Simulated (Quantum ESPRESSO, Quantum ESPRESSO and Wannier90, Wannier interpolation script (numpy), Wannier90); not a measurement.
## Strain and the Hall conductivities of Te2Pt

How sensitive is the Hall response of Te2Pt to the lattice?

Program: Quantum ESPRESSO and Wannier90. Level of theory: PBE, plane waves, spinors with spin–orbit coupling; Wannier interpolation. Results are calculated unless marked as measured.

Most raw output is cut from this account.

The database entry behind the starting cell differs from later determinations by our own check (about 0.4 % short, ideal inner coordinate), so it need not match the best structure at ambient conditions.

## Step 1: The structure

It takes space group P-3m1 (No. 164, trigonal). Conventional cell: a = 4.010 Å, b = 4.010 Å, c = 5.201 Å, α = 90.00°, β = 90.00°, γ = 120.00°. Nearest to Te lie 3 Pt at 2.66 Å. Nearest to Pt lie 6 Te at 2.66 Å. Farther neighbours and most contacts between anions are not listed.

The cell is taken from the Crystallography Open Database. 

## Step 2: The state with spin–orbit coupling, Quantum ESPRESSO

Without spin–orbit coupling the spin Hall conductivity of a non-magnetic crystal vanishes, so the run uses two-component states. It also sets the energy scale for the windows of the Wannier step.

The input, scf.in:

```
&control
  calculation = 'scf', prefix = 'w', outdir = './tmp', pseudo_dir = './pseudo'
/
&system
  ibrav = 0, nat = 3, ntyp = 2
  ecutwfc = 71
  occupations = 'smearing', smearing = 'fd', degauss = 0.003675
  nbnd = 59
  noncolin = .true., lspinorb = .true.
/
&electrons
  conv_thr = 1e-09, mixing_beta = 0.4, mixing_mode = 'plain', electron_maxstep = 100
/
CELL_PARAMETERS angstrom
 4.01000000 0.00000000 0.00000000
 -2.00500000 3.47276187 0.00000000
 0.00000000 0.00000000 5.20100000
ATOMIC_SPECIES
 Te 1.0 Te.upf
 Pt 1.0 Pt.upf
ATOMIC_POSITIONS crystal
 Te 0.33333333 0.66666667 0.25000000
 Te 0.66666667 0.33333333 0.75000000
 Pt 0.00000000 0.00000000 0.00000000
K_POINTS automatic
 6 6 4 0 0 0
```

On the command line:

```console
OMP_NUM_THREADS=1 mpirun -n 8 pw.x -nk 8 -in scf.in > scf.out
```

It took 38 s on 8 MPI ranks of Arm Neoverse V2, shared host; 5 min of CPU time.

Numbers from this step:

```
Fermi energy : 14.51 eV
```

The run, held to time reversal, converged; its Fermi energy lies at 14.51 eV on this program's zero.

## Step 3: Non-self-consistent run

This interface needs every point of a uniform mesh, without symmetry, and many empty states for the outer window.

The input, nscf.in:

```
&control
  calculation = 'nscf', prefix = 'w', outdir = './tmp', pseudo_dir = './pseudo', verbosity = 'low'
/
&system
  ibrav = 0, nat = 3, ntyp = 2
  ecutwfc = 71
  occupations = 'smearing', smearing = 'fd', degauss = 0.003675
  nbnd = 72
  noncolin = .true., lspinorb = .true.
  nosym = .true., noinv = .true.
/
&electrons
  conv_thr = 1e-09, mixing_beta = 0.4, mixing_mode = 'plain', electron_maxstep = 100, diago_full_acc = .true.
/
CELL_PARAMETERS angstrom
 4.01000000 0.00000000 0.00000000
 -2.00500000 3.47276187 0.00000000
 0.00000000 0.00000000 5.20100000
ATOMIC_SPECIES
 Te 1.0 Te.upf
 Pt 1.0 Pt.upf
ATOMIC_POSITIONS crystal
 Te 0.33333333 0.66666667 0.25000000
 Te 0.66666667 0.33333333 0.75000000
 Pt 0.00000000 0.00000000 0.00000000
K_POINTS crystal
48
 0.0000000000 0.0000000000 0.0000000000 0.02083333
 0.0000000000 0.0000000000 0.3333333333 0.02083333
 0.0000000000 0.0000000000 0.6666666667 0.02083333
 ... (the rest of the uniform mesh)
```

On the command line:

```console
OMP_NUM_THREADS=1 mpirun -n 8 pw.x -nk 8 -in nscf.in > nscf.out
```

Wall time 78 s (8 MPI ranks).

## Step 4: The interface to Wannier90

Overlaps between neighbouring points give spreads and the position operator; the spin matrices serve the spin current.

The input, pw2wan.in:

```
&inputpp
  outdir = './tmp', prefix = 'w', seedname = 'w'
  write_mmn = .true., write_amn = .true., write_spn = .true., spn_formatted = .true.
/
```

On the command line:

```console
OMP_NUM_THREADS=1 mpirun -n 8 pw2wannier90.x -in pw2wan.in > pw2wannier90.out
```

It took 13 s on 8 MPI ranks.

## Step 5: Wannier90

The subspace is chosen for smoothness across the zone with the frozen states kept; with no localisation steps the functions are the projections of the trial orbitals on that subspace.

The input, w.win:

```
num_wann = 28
num_bands = 44
exclude_bands = 1-28
dis_win_max = 24.57
dis_froz_max = 17.51
dis_num_iter = 40
dis_conv_tol = 1e-7
dis_mix_ratio = 0.8
num_iter = 0
conv_tol = 1e-6
conv_window = 4
num_print_cycles = 50
guiding_centres = true
spinors = true
spn_formatted = true
write_u_matrices = true
begin projections
f=0.333333,0.666667,0.250000:s;p
f=0.666667,0.333333,0.750000:s;p
f=0.000000,0.000000,0.000000:s;d
end projections
begin unit_cell_cart
ang
 4.01000000 0.00000000 0.00000000
 -2.00500000 3.47276187 0.00000000
 0.00000000 0.00000000 5.20100000
end unit_cell_cart
begin atoms_frac
Te 0.33333333 0.66666667 0.25000000
Te 0.66666667 0.33333333 0.75000000
Pt 0.00000000 0.00000000 0.00000000
end atoms_frac
mp_grid = 4 4 3
begin kpoints
 0.0000000000 0.0000000000 0.0000000000
 0.0000000000 0.0000000000 0.3333333333
 0.0000000000 0.0000000000 0.6666666667
 ... (the rest of the uniform mesh)
end kpoints
```

On the command line:

```console
OMP_NUM_THREADS=1 mpirun -n 8 wannier90.x w > wannier90.out
```

This step gave:

| Item | Value |
| --- | --- |
| gauge-invariant spread | 40.33 Å² |
| diagonal spread | 2.728 Å² |
| off-diagonal spread | 18.55 Å² |
| total spread | 61.61 Å² |

Interpolated by postw90 (geninterp) along a path through the zone, the model misses the run's bands near the Fermi energy by 82 meV r.m.s. (327 meV at most).

## Step 6: Berry-phase sums

Now the model is summed over the zone. Several meshes show the convergence; the finer ones use the symmetry of the state to skip equivalent points.

A script takes Wannier90's subspace and gauge as they are, with no iterations of its own, and reads the exact spin matrices. Pairs of states closer than 0.02 eV are damped in the spin and orbital sums (the key broadening serves the optics alone). Meshes are rounded to multiples of the Wannier mesh, and the results are averaged over the point group, which imposes its zeros and equalities. 

The input, berry.in:

```
seed = w
model = wannier90
reduce_mesh = true
fermi_energy = 14.50804
temperature = 300
threads = 8
electrons = 22
meshes = 28 28 21  60 60 45  88 88 66
outer_window = -0.08 24.57
frozen_window = -0.08 17.51
broadening = 0.2
```

On the command line:

```console
python berry.py berry.in
```

It took 19 s on 8 threads; peak memory 0.24 GiB.

The model misses the run's bands near the Fermi energy by more than 50 meV r.m.s. or 400 meV, so its sums are not taken as properties.

Read from the output:

- least singular value of the projections: 3.86e-11
- miss along the path near the Fermi energy, r.m.s.: 0.0816 eV
- miss along the path near the Fermi energy, largest: 0.3272 eV

## Step 7: SCF on spinors, Quantum ESPRESSO

The cell is changed (volume strain -0.080, counted from the unstrained cell), and the chain is run anew.

The cell differs from the one that the last finished run ended in (a 4.010 → 3.900 Å, b 4.010 → 3.900 Å, c 5.201 → 5.058 Å).

scf.in: that of step 2 with these lines changed.

```diff
@@ -14,5 +14,5 @@
 CELL_PARAMETERS angstrom
- 4.01000000 0.00000000 0.00000000
- -2.00500000 3.47276187 0.00000000
- 0.00000000 0.00000000 5.20100000
+ 3.90008119 0.00000000 0.00000000
+ -1.95004060 3.37756939 0.00000000
+ 0.00000000 0.00000000 5.05843449
 ATOMIC_SPECIES
```

On the command line:

```console
OMP_NUM_THREADS=1 mpirun -n 8 pw.x -nk 8 -in scf.in > scf.out
```

The job ended after 32 s (8 MPI ranks; 4.2 min of CPU time).

This step gave:

```
Fermi energy : 16.34 eV
```

The run, held to time reversal, converged; its Fermi energy lies at 16.34 eV on this program's zero.

## Step 8: Wannier90

Wannier90 is run for this member, with no localisation steps.

w.win: that of step 5 with these lines changed.

```diff
@@ -3,4 +3,4 @@
 exclude_bands = 1-28
-dis_win_max = 24.57
-dis_froz_max = 17.51
+dis_win_max = 26.64
+dis_froz_max = 19.34
 dis_num_iter = 40
@@ -23,5 +23,5 @@
 ang
- 4.01000000 0.00000000 0.00000000
- -2.00500000 3.47276187 0.00000000
- 0.00000000 0.00000000 5.20100000
+ 3.90008119 0.00000000 0.00000000
+ -1.95004060 3.37756939 0.00000000
+ 0.00000000 0.00000000 5.05843449
 end unit_cell_cart
```

On the command line:

```console
OMP_NUM_THREADS=1 mpirun -n 8 wannier90.x w > wannier90.out
```

Numbers from this step:

- gauge-invariant spread: 40.04 Å²
- diagonal spread: 3.027 Å²
- off-diagonal spread: 19.09 Å²
- total spread: 62.15 Å²

Interpolated by postw90 (geninterp) along a path through the zone, the model misses the run's bands near the Fermi energy by 98 meV r.m.s. (376 meV at most).

## Step 9: Sums over the zone

The same sums are made on Wannier90's model.

The input, berry.in:

```
seed = w
model = wannier90
reduce_mesh = true
fermi_energy = 16.33753
temperature = 300
threads = 8
electrons = 22
meshes = 28 28 21  60 60 45  88 88 66
outer_window = 0.92 26.64
frozen_window = 0.92 19.34
broadening = 0.2
```

On the command line:

```console
python berry.py berry.in
```

Wall time 18 s (8 threads); peak memory 0.24 GiB; 2.3 min of CPU time.

The model misses the run's bands near the Fermi energy by more than 50 meV r.m.s. or 400 meV, so its sums are not taken as properties.

This step gave:

- least singular value of the projections: 1.09e-11
- miss along the path near the Fermi energy, r.m.s.: 0.0975 eV
- miss along the path near the Fermi energy, largest: 0.3756 eV

## Step 10: Summary of results

```yaml
comparison: none obtained
```

In words: Fewer than two runs gave values that stand (unstrained: the model missed its limits, volume strain -0.080: the model missed its limits, volume strain -0.040: the model missed its limits, volume strain +0.020: the model missed its limits and volume strain +0.060: the model missed its limits), so the series gives no comparison.

[Logs and program files are shortened in this print: banners, set-up blocks, solver, clock and traceback lines can be left out without a mark of their own.]

[Logs are printed without paths, hosts, clocks, repeated set-up lines and the standing remarks that a program may print on its own settings, such as how far it seeks lower states.]

[Hosts, paths, dates, database ids (printed as entryN), source tags and the programs' standing remarks are cut or masked in the printed files.]

[Where a cell is said to come from a database of computed structures, the database is the Materials Project.]

[Lattice constants of own cells that a recipe calls measured were typed without a cited source.]

[This study's Quantum ESPRESSO runs used version 7.5.]
